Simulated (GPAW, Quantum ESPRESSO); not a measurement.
# Near-edge structure at the O K edge of RbHO (P2_1/m), part 3 of 5

Aim: the O K edge of RbHO (P2_1/m) by two routes, a Lanczos recursion (XSpectra) and a sum over empty bands (GPAW), to see which features are robust.

Quantum ESPRESSO 7.5 and GPAW 26.7.0; core-hole supercells, plane-wave PAW LDA.

So far. Step 2 (The field without a hole (Quantum ESPRESSO)): The mesh shows a gap of 3.00 eV, so the hole is first treated in a charged cell, without the excited electron. Step 3 (Spectrum without a core hole, O atom 3 (Quantum …): Main maxima below 24 eV (height): 3.3 eV (1.61), 6.7 eV (1.60), 8.1 eV (1.38), 12.4 eV (0.85), 15.9 eV (1.37) and 22.8 eV (0.80). A K edge sees empty p states on the absorber.

**8. Spectrum with FCH, O atom 3 (Quantum ESPRESSO)**

Level of this step: X-ray absorption near-edge structure, plane-wave PAW LDA, one-electron final states by a Lanczos continued fraction (Quantum ESPRESSO).

The Lanczos recursion gives the spectrum without computing empty bands; each polarisation needs a run of its own on the full k mesh. xe0 is set between filled and empty states, and states below it are cut. The file of filecore holds the core orbital, taken from the hole-free data set.

xspectra.in reads:

```
&input_xspectra
   calculation='xanes_dipole', edge='K'
   prefix='x', outdir='tmp', xiabs=2, xe0=4.5461
   xonly_plot=.false., x_save_file='xanes.sav'
   xniter=3000, xcheck_conv=20, xerror=0.005
   xcoordcrys=.false., xepsilon(1)=1, xepsilon(2)=0, xepsilon(3)=0
/
&plot
   xnepoint=413, xemin=-10, xemax=45, terminator=.true., cut_occ_states=.true.
   xgamma=0.4
/
&pseudos
   filecore='../O.wfc'
/
&cut_occ
   cut_desmooth=0.1, cut_stepl=0.05, cut_stepu=0.05, cut_ierror=1e-5
/
4 4 4 0 0 0
```

xspectra_1.in, as its differences from xspectra.in of step 8:

```diff
@@ -5,3 +5,3 @@
    xniter=3000, xcheck_conv=20, xerror=0.005
-   xcoordcrys=.false., xepsilon(1)=1, xepsilon(2)=0, xepsilon(3)=0
+   xcoordcrys=.false., xepsilon(1)=0, xepsilon(2)=1, xepsilon(3)=0
 /
```

xspectra_2.in, as its differences from xspectra_1.in of step 8:

```diff
@@ -5,3 +5,3 @@
    xniter=3000, xcheck_conv=20, xerror=0.005
-   xcoordcrys=.false., xepsilon(1)=0, xepsilon(2)=1, xepsilon(3)=0
+   xcoordcrys=.false., xepsilon(1)=0, xepsilon(2)=0, xepsilon(3)=1
 /
```

Launch:

```
$ OMP_NUM_THREADS=1 mpirun --oversubscribe --bind-to none -np 4 xspectra.x -nk 4 -in xspectra.in > xspectra.out
```

The program printed:

```text
     [... banner and references ...]
Reading input_file

     calculation: xanes_dipole

     xepsilon  [cartesian coordinates]:   1.000000   0.000000   0.000000

     xonly_plot: FALSE
        => complete calculation: Lanczos + spectrum plot

     filecore (core-wavefunction file): ../O.wfc

     main plot parameters:
        cut_occ_states: TRUE
        gamma_mode:  constant
        -> using xgamma [eV]:  0.40
        xemin [eV]: -10.00
        xemax [eV]:  45.00
        xnepoint:  413
        xe0 [eV]:   4.546100 (energy zero read in input file)

     WARNING: variable ef_r is obsolete

                      Reading SCF save directory: x.save

     tmp/x.save/

     Exchange-correlation= PZ
                           (   1   1   0   0   0   0   0)

     G-vector sticks info

                           Getting the Fermi energy

     From SCF save directory:
        ehomo [eV]:    3.3954 (highest occupied level)
        elumo [eV]:    5.6969 (lowest occupied level)
        ef    [eV]:    3.3954

     -> ef (in eV) will be written in x_save_file

                           Energy zero of the spectrum

     -> ef will NOT be used as energy zero of the spectrum
       (because xe0 read in input file)

     G-vector sticks info

     bravais-lattice index     =            0
     lattice parameter (alat)  =      11.1290  a.u.
     unit-cell volume          =    1350.8609 (a.u.)^3
     number of atoms/cell      =           12
     number of atomic types    =            4
     number of electrons       =        64.00
     number of Kohn-Sham states=           36
     kinetic-energy cutoff     =      50.0000  Ry
     charge density cutoff     =     360.0000  Ry
     Exchange-correlation= PZ
                           (   1   1   0   0   0   0   0)

     celldm(1)=  11.128962  celldm(2)=   0.000000  celldm(3)=   0.000000
     celldm(4)=   0.000000  celldm(5)=   0.000000  celldm(6)=   0.000000

     crystal axes: (cart. coord. in units of alat)
               a(1) = (  -0.708477   0.705734   0.000000 )
               a(2) = (  -0.708477  -0.705734   0.000000 )
               a(3) = (   0.461299   0.000000   0.980054 )

     reciprocal axes: (cart. coord. in units 2 pi/alat)
               b(1) = ( -0.705739  0.708483  0.332182 )
               b(2) = ( -0.705739 -0.708483  0.332182 )
               b(3) = (  0.000000  0.000000  1.020352 )

     PseudoPot. #1 for Rb:     Pseudo is Projector augmented-wave + core cor, Zval =  9.0

     ../pp/O.lda-n-kjpaw-1sch.UPF
     Pseudo is Projector augmented-wave + core cor, Zval =  7.0
     Shape of augmentation charge: PSQ
     Using radial grid of 1095 points,  4 beta functions with:
                l(1) =   0
                l(2) =   0
                l(3) =   1
                l(4) =   1
     Q(r) pseudized with 0 coefficients

     ../pp/O.lda-n-kjpaw.UPF
     Pseudo is Projector augmented-wave + core cor, Zval =  6.0
     Shape of augmentation charge: PSQ
     Using radial grid of 1095 points,  4 beta functions with:
                l(1) =   0
                l(2) =   0
                l(3) =   1
                l(4) =   1
     Q(r) pseudized with 0 coefficients

     ../pp/H.lda-n-kjpaw.UPF
     Pseudo is Projector augmented-wave, Zval =  1.0
     Shape of augmentation charge: PSQ
     Using radial grid of  929 points,  2 beta functions with:
                l(1) =   0
                l(2) =   0
     Q(r) pseudized with 0 coefficients

     atomic species   valence    mass     pseudopotential
     Rb                9.00     1.00000     Rb( 1.00)
     O0                7.00     1.00000     O ( 1.00)
     O                 6.00     1.00000     O ( 1.00)
     H                 1.00     1.00000     H ( 1.00)

      2 Sym. Ops. (no inversion) found

   Cartesian axes

     site n.     atom                  positions (alat units)
         1        Rb     tau(   1) = (  -0.2987267  -0.1764334   0.6975226  )
         2        Rb     tau(   2) = (  -0.2987267   0.5293003   0.6975226  )
[...]
k(    4) = (   0.0000000   0.0000000   0.7652641), wk =   0.0312500
        k(    5) = (  -0.1764348  -0.1771206   0.0830456), wk =   0.0312500
[...]
k(   62) = (  -1.0586085   0.0000000   0.7533615), wk =   0.0312500
        k(   63) = (  -1.0586085   0.0000000   1.0084495), wk =   0.0312500
        k(   64) = (  -1.0586085   0.0000000   1.2635376), wk =   0.0312500

     Dense  grid:   155863 G-vectors     FFT dimensions: (  72,  72,  75)

     Smooth grid:    64501 G-vectors     FFT dimensions: (  60,  60,  60)

     The potential is recalculated from file :
     tmp/x.save/charge-density

     Starting wfcs are   52 atomic wfcs
     Checking if some PAW data can be deallocated...

               Reading core wavefunction file for the absorbing atom

     ../O.wfc successfully read

                              Attributing the PAW radii
                     for the absorbing atom [units: Bohr radius]

        PAW proj 1: r_paw(l= 0)= 1.95  (1.5*r_cut)
        PAW proj 2: r_paw(l= 0)= 1.95  (1.5*r_cut)
        PAW proj 3: r_paw(l= 1)= 2.03  (1.5*r_cut)
        PAW proj 4: r_paw(l= 1)= 2.03  (1.5*r_cut)

        NB: The calculation will not necessary use all these r_paw values.
            - For a edge in the electric-dipole approximation,
              only the r_paw(l=1) values are used.
            - For a K edge in the electric-quadrupole approximation,
              only the r_paw(l=2) values are used.

            - For a L2 or L3 edge in the electric-quadrupole approximation,

              all projectors (s, p and d) are used.

     init_gipaw_1: projectors nearly linearly dependent:
     ntyp =  4, l/n1/n2 =  0 2 1  0.99769426

                          Starting XANES calculation
                     in the electric dipole approximation

     Method of calculation based on the Lanczos recursion algorithm
        - STEP 1: Construction of a kpoint-dependent Lanczos basis,
          in which the Hamiltonian is tridiagonal (each 'iter'
          corresponds to the calculation of one more Lanczos vector)
        - STEP 2: Calculation of the cross-section as a continued fraction
          averaged over the k-points.

     ... Begin STEP 1 ...

        Radial transition matrix element(s) used in the calculation of the
        initial vector of the Lanczos basis (|tilde{phi}_abs> normalized)
        | For PAW proj. (l=1) #1: radial matrix element =   0.161351071
        | For PAW proj. (l=1) #2: radial matrix element =   0.207521030

NB: the    16 k-point are not all listed below because npool=  4
        |-------------------------------------------------------------
        ! k-point #     1:  ( 0.0000,  0.0000,  0.0000),  0.0312,   1
        |-------------------------------------------------------------
 okvan= T
        |   Norm of the initial Lanczos vector: 0.11106808E+00
        |   Estimated error at iter     20:   1.00437542
        |   Estimated error at iter     40:   0.57671870
        |   Estimated error at iter     60:   0.07006378
        |   Estimated error at iter     80:   0.09191892
        |   Estimated error at iter    100:   0.08548085
[...]
!   => CONVERGED at iter    380 with error=  0.00266373
        |-------------------------------------------------------------
        ! k-point #     2:  ( 0.0000,  0.0000,  0.2551),  0.0312,   1
        |-------------------------------------------------------------
 okvan= T
        |   Norm of the initial Lanczos vector: 0.11106867E+00
[...]
!   => CONVERGED at iter    400 with error=  0.00448035
        |-------------------------------------------------------------
     [... 13 further k-points ...]
        ! k-point #    16:  (-0.5293, -0.5314,  1.0144),  0.0312,   1
        |-------------------------------------------------------------
 okvan= T
        |   Norm of the initial Lanczos vector: 0.11106306E+00
[...]
|   Estimated error at iter    360:   0.00914491
        |   Estimated error at iter    380:   0.00606380
        |   Estimated error at iter    400:   0.00753706
        !   => CONVERGED at iter    420 with error=  0.00431549

     Results of STEP 1 successfully written in x_save_file
     x_save_file name:
     ->  xanes.sav
     x_save_file version:  2

     ... End STEP 1 ...

     ... Begin STEP 2 ...

     The spectrum is calculated using the following parameters:
        xe0 [eV]:    4.5461
        the occupied states are elimintate from the spectrum
        xemin [eV]: -10.00
        xemax [eV]:  45.00
        xnepoint:  413
        constant broadening parameter [eV]:    0.400
        Core level energy [eV]:  -543.1
         (from electron binding energy of neutral atoms in X-ray data booklet)

     Cross-section successfully written in xanes.dat

     ... End STEP 2 ...

                                END JOB XSpectra
```

Elapsed: 2.3 min, on 4 MPI ranks of Arm Neoverse V2, shared host; peak memory 0.22 GiB; 9.4 min of CPU time.

The O K spectrum, O atom 3, full core hole (charged cell) (energy from the lowest empty level; intensity scaled to a mean of 1 over the first 20 eV; the points at xe0, where the cut of filled states can leave a spike, are interpolated; polarised curves are means over the symmetry-equivalent atoms):

```csv
E (eV),isotropic,ε ∥ x,ε ∥ y,ε ∥ z
-2.0,0.06,0.05,0.03,0.11
-1.4,0.09,0.07,0.04,0.16
-0.8,0.13,0.09,0.05,0.25
-0.2,0.24,0.16,0.07,0.48
0.4,0.58,0.36,0.11,1.26
1.0,1.40,0.82,0.18,3.19
1.6,1.32,0.82,0.28,2.86
2.2,1.11,0.90,0.72,1.70
2.8,1.55,1.47,1.42,1.75
3.4,1.52,1.55,1.39,1.62
4.0,1.29,1.18,1.17,1.50
4.6,0.99,0.81,0.88,1.27
5.2,1.18,1.20,0.90,1.43
5.8,1.57,1.53,1.40,1.77
6.4,1.31,1.17,1.17,1.60
7.0,1.15,1.02,1.14,1.28
7.6,0.96,0.89,0.81,1.17
8.2,1.15,1.21,0.69,1.56
8.8,1.15,1.14,0.59,1.70
9.4,0.91,0.78,0.52,1.44
10.0,0.76,0.69,0.50,1.08
10.6,0.73,0.69,0.60,0.91
11.2,0.80,0.67,0.82,0.92
11.8,0.77,0.57,0.84,0.89
12.4,0.82,0.67,0.88,0.92
13.0,0.80,0.73,0.77,0.92
13.6,0.75,0.71,0.67,0.86
14.2,0.79,0.75,0.82,0.80
14.8,0.97,0.93,1.01,0.97
15.4,1.08,1.21,0.97,1.06
16.0,1.13,1.22,1.03,1.16
16.6,0.99,0.93,0.89,1.14
17.2,0.83,0.77,0.69,1.01
17.8,0.76,0.66,0.64,0.98
18.4,0.69,0.65,0.61,0.82
19.0,0.68,0.63,0.64,0.76
19.6,0.68,0.65,0.65,0.73
20.2,0.73,0.72,0.69,0.79
20.8,0.70,0.64,0.71,0.75
21.4,0.70,0.64,0.72,0.76
22.0,0.77,0.74,0.77,0.79
22.6,0.79,0.80,0.88,0.71
23.2,0.77,0.82,0.84,0.64
23.8,0.74,0.79,0.79,0.65
24.4,0.76,0.85,0.79,0.64
25.0,0.75,0.72,0.80,0.73
25.6,0.74,0.70,0.81,0.71
26.2,0.65,0.65,0.68,0.62
26.8,0.66,0.71,0.63,0.63
27.4,0.69,0.70,0.67,0.71
28.0,0.65,0.64,0.63,0.67
28.6,0.61,0.62,0.59,0.60
29.2,0.60,0.64,0.59,0.58
29.8,0.59,0.65,0.61,0.51
30.4,0.53,0.59,0.51,0.50
31.0,0.51,0.53,0.46,0.54
31.6,0.51,0.50,0.49,0.54
```

Main maxima below 24 eV (height): 1.3 eV (1.69), 3.1 eV (1.59), 5.8 eV (1.57), 8.5 eV (1.22), 12.6 eV (0.86) and 15.9 eV (1.14). 

The hole costs E(hole) − E(ground) = 528.69 eV, and the lowest empty level of the hole cell lies at 5.70 eV, which puts the zero at 534.38 eV. One term is added: -8.83 eV, since the hole is spin-paired here and a spin-polarised one costs that much less in the free atom (computed apart). The photon energy is then 525.55 eV. The functional and the charged cell's background leave an error in such absolute values: in the free atom LDA prices this hole 4.1 eV below PBE (computed apart), and PBE is itself good to a few eV.

**9. Another broadening**

The final state's lifetime shortens with energy, so measured features broaden above the edge; the saved Lanczos coefficients are redrawn with a width that grows.

xspectra_plot.in reads:

```
&input_xspectra
   calculation='xanes_dipole', edge='K'
   prefix='x', outdir='tmp', xiabs=2, xe0=4.5461
   xonly_plot=.true., x_save_file='xanes.sav'
   xniter=3000, xcheck_conv=20, xerror=0.005
   xcoordcrys=.false., xepsilon(1)=1, xepsilon(2)=0, xepsilon(3)=0
/
&plot
   xnepoint=413, xemin=-10, xemax=45, terminator=.true., cut_occ_states=.true.
   gamma_mode='variable', gamma_energy(1)=4, gamma_energy(2)=25, gamma_value(1)=0.3, gamma_value(2)=2.5
/
&pseudos
   filecore='../O.wfc'
/
&cut_occ
   cut_desmooth=0.1, cut_stepl=0.05, cut_stepu=0.05, cut_ierror=1e-5
/
4 4 4 0 0 0
```

Launch:

```
$ OMP_NUM_THREADS=1 xspectra.x -in xspectra_plot.in > xspectra_plot.out
```

The program printed:

```text
     [... banner and references ...]
Reading input_file
     -------------------------------------------------------------------------

     calculation: xanes_dipole

     xonly_plot: TRUE
        => only the spectrum plot

     main plot parameters:
        cut_occ_states: TRUE
        gamma_mode:  variable
        -> first, constant up to point ( 4.00, 0.30) [eV]
        -> then, linear up to point (25.00, 2.50) [eV]
        -> finally, constant up to xemax
        xemin [eV]: -10.00
        xemax [eV]:  45.00
        xnepoint:  413
[...]
xemin [eV]: -10.00
        xemax [eV]:  45.00
        xnepoint:  413
        energy-dependent broadening parameter:
         -> first, constant up to point ( 4.00, 0.30) [eV]
         -> then, linear up to point (25.00, 2.50) [eV]
         -> finally, constant up to xemax
        Core level energy [eV]:  -543.1
         (from electron binding energy of neutral atoms in X-ray data booklet)

     Cross-section successfully written in xanes.dat

     -------------------------------------------------------------------------
                                END JOB XSpectra
     -------------------------------------------------------------------------
[key lines of the parts left out:]
Fermi level [eV]:   3.3954
```

The job ended after 3.6 s (1 MPI rank; peak memory 0.04 GiB).

With a Lorentzian half width 0.3 eV up to 4 eV, rising linearly to 2.5 eV at 25 eV (counted from xe0, 1.2 eV below the zero used here), the maxima are 1.3 eV (2.00), 3.1 eV (1.67), 5.8 eV (1.42) and 15.5 eV (0.90).

**10. Supercell with XCH, O atom 3 (Quantum ESPRESSO)**

The holes are 5.9 Å apart. The excited electron is kept in the cell, where it fills the lowest empty states and screens the hole.

Changed against the first core-hole run: core hole to XCH.

scf.in reads:

```
&control
   calculation='scf', prefix='x', pseudo_dir='../pp', outdir='tmp', tprnfor=.true.
/
&system
   ibrav=0, nat=12, ntyp=4, nbnd=40
   ecutwfc=50, ecutrho=360
   occupations='smearing', smearing='gaussian', degauss=0.003
/
&electrons
   conv_thr=1.2e-07, electron_maxstep=120
   mixing_beta=0.5
/
ATOMIC_SPECIES
Rb 1.0 Rb.lda-spn-kjpaw.UPF
O0 1.0 O.lda-n-kjpaw-1sch.UPF
O 1.0 O.lda-n-kjpaw.UPF
H 1.0 H.lda-n-kjpaw.UPF
CELL_PARAMETERS angstrom
  -4.17235912 4.15620205 0.00000000
  -4.17235912 -4.15620205 0.00000000
  2.71667724 0.00000000 5.77172594
ATOMIC_POSITIONS crystal
Rb   0.31752772 0.56752772 0.71171869
Rb   0.81752773 0.06752772 0.71171869
Rb   0.18247227 0.93247227 0.28828131
Rb   0.68247227 0.43247228 0.28828131
O0   0.15457447 0.40457447 0.23010741
O    0.65457447 0.90457447 0.23010741
O    0.34542553 0.09542553 0.76989259
O    0.84542553 0.59542553 0.76989259
H    0.15274961 0.40274961 0.07765031
H    0.65274961 0.90274961 0.07765031
H    0.34725039 0.09725040 0.92234969
H    0.84725039 0.59725039 0.92234969
K_POINTS automatic
3 3 3 0 0 0
```

Launch:

```
$ OMP_NUM_THREADS=1 mpirun --oversubscribe --bind-to none -np 4 pw.x -nk 4 -in scf.in > scf.out
```

The program printed:

```text
     [... banner and references ...]
[banner, memory and clock lines left out]
using ibrav=0 with symmetry is DISCOURAGED, use correct ibrav instead

     G-vector sticks info

     bravais-lattice index     =            0
     lattice parameter (alat)  =      11.1290  a.u.
     unit-cell volume          =    1350.8609 (a.u.)^3
     number of atoms/cell      =           12
     number of atomic types    =            4
     number of electrons       =        65.00
     number of Kohn-Sham states=           40
     kinetic-energy cutoff     =      50.0000  Ry
     charge density cutoff     =     360.0000  Ry
     scf convergence threshold =      1.2E-07
     mixing beta               =       0.5000
     number of iterations used =            8  plain     mixing
     Exchange-correlation= SLA  PZ   NOGX NOGC
                           (   1   1   0   0   0   0   0)

     celldm(1)=  11.128962  celldm(2)=   0.000000  celldm(3)=   0.000000
     celldm(4)=   0.000000  celldm(5)=   0.000000  celldm(6)=   0.000000

     crystal axes: (cart. coord. in units of alat)
               a(1) = (  -0.708477   0.705734   0.000000 )
               a(2) = (  -0.708477  -0.705734   0.000000 )
               a(3) = (   0.461299   0.000000   0.980054 )

     reciprocal axes: (cart. coord. in units 2 pi/alat)
               b(1) = ( -0.705739  0.708483  0.332182 )
               b(2) = ( -0.705739 -0.708483  0.332182 )
               b(3) = (  0.000000  0.000000  1.020352 )

     PseudoPot. #1 for Rb:     Pseudo is Projector augmented-wave + core cor, Zval =  9.0

     ../pp/O.lda-n-kjpaw-1sch.UPF
     Pseudo is Projector augmented-wave + core cor, Zval =  7.0
[...]
estimated scf accuracy    <       0.00000060 Ry

     iteration # 13     ecut=    50.00 Ry     beta= 0.50
     Davidson diagonalization with overlap
     ethr =  9.28E-10,  avg # of iterations =  4.0

     End of self-consistent calculation

          k = 0.0000 0.0000 0.0000 (  8091 PWs)   bands (ev):

   -21.9369 -21.8722 -21.5356 -21.3293 -18.9632 -13.2473 -13.1219 -13.0599
    -6.8630  -6.5121  -6.4849  -6.0760  -6.0238  -5.9996  -5.9870  -5.7326
    -5.7045  -5.5450  -5.3962  -5.3741  -5.1220  -2.6427  -2.6185  -0.6631
    -0.6427  -0.4237   2.9209   2.9210   2.9891   3.0177   3.1751   3.2369
     5.6741   7.9434   8.6415   9.0977   9.1470   9.2268   9.8584  10.0626

     [... bands of 9 further k-points ...]

     the Fermi energy is     7.1186 ev

!    total energy              =   -1109.26878298 Ry
     total all-electron energy =    -24385.742691 Ry
     estimated scf accuracy    <          6.6E-09 Ry
     smearing contrib. (-TS)   =      -0.00021076 Ry
     internal energy E=F+TS    =   -1109.26857222 Ry

     The total energy is F=E-TS. E is the sum of the following terms:
     one-electron contribution =    -108.27193206 Ry
     hartree contribution      =      85.57449337 Ry
     xc contribution           =    -111.38679940 Ry
     ewald contribution        =    -245.31158693 Ry
     one-center paw contrib.   =    -729.87274720 Ry

     convergence has been achieved in  13 iterations

     Forces acting on atoms (cartesian axes, Ry/au):

     atom    1 type  1   force =     0.00063763    0.00000000    0.01460326
     atom    2 type  1   force =     0.00660594    0.00000000   -0.01350996
     atom    3 type  1   force =    -0.00238225    0.00023339    0.00653133
[...]
atom   11 type  4   force =     0.01272263    0.00176195    0.02567896
     atom   12 type  4   force =     0.01272263   -0.00176195    0.02567896

     Total force =     0.147906     Total SCF correction =     0.000221

     XML data file, charge density, pseudopotentials, collected wavefunctions
```

Wall time 32 s (4 MPI ranks); peak memory 0.29 GiB.

Energy with the hole: -331784.932 eV, cores included.

**11. Excitation energy, O atom 3 (Quantum ESPRESSO)**

With the excited electron kept in the cell the system stays neutral, and the energy difference is an excitation energy by itself. In a small cell that electron takes up a good share of the lowest empty band, or all of one, which shifts the value from the true onset.

The total-energy difference is 535.31 eV. With the free-atom term of -8.83 eV for this edge, the photon energy is 526.48 eV.

(Continued in part 4 of 5.)

[Banner, clock and machine lines of the logs are left out without a mark of their own.]

[Logs are printed without paths, hosts, clocks, repeated set-up lines and the standing remarks that a program may print on its own settings, such as how far it seeks lower states.]

[Hosts, paths, dates, database ids (printed as entryN), source tags and the programs' standing remarks are cut or masked in the printed files.]

[Lists of maxima count a maximum above −3 eV only where it reaches 4 % of the highest in the window and stands out from its surroundings by 2 % of it (1.5 % where it reaches 55 %); shoulders and weaker maxima are passed over, and of the rest the first, up to two pre-edge ones and the few strongest are named.]
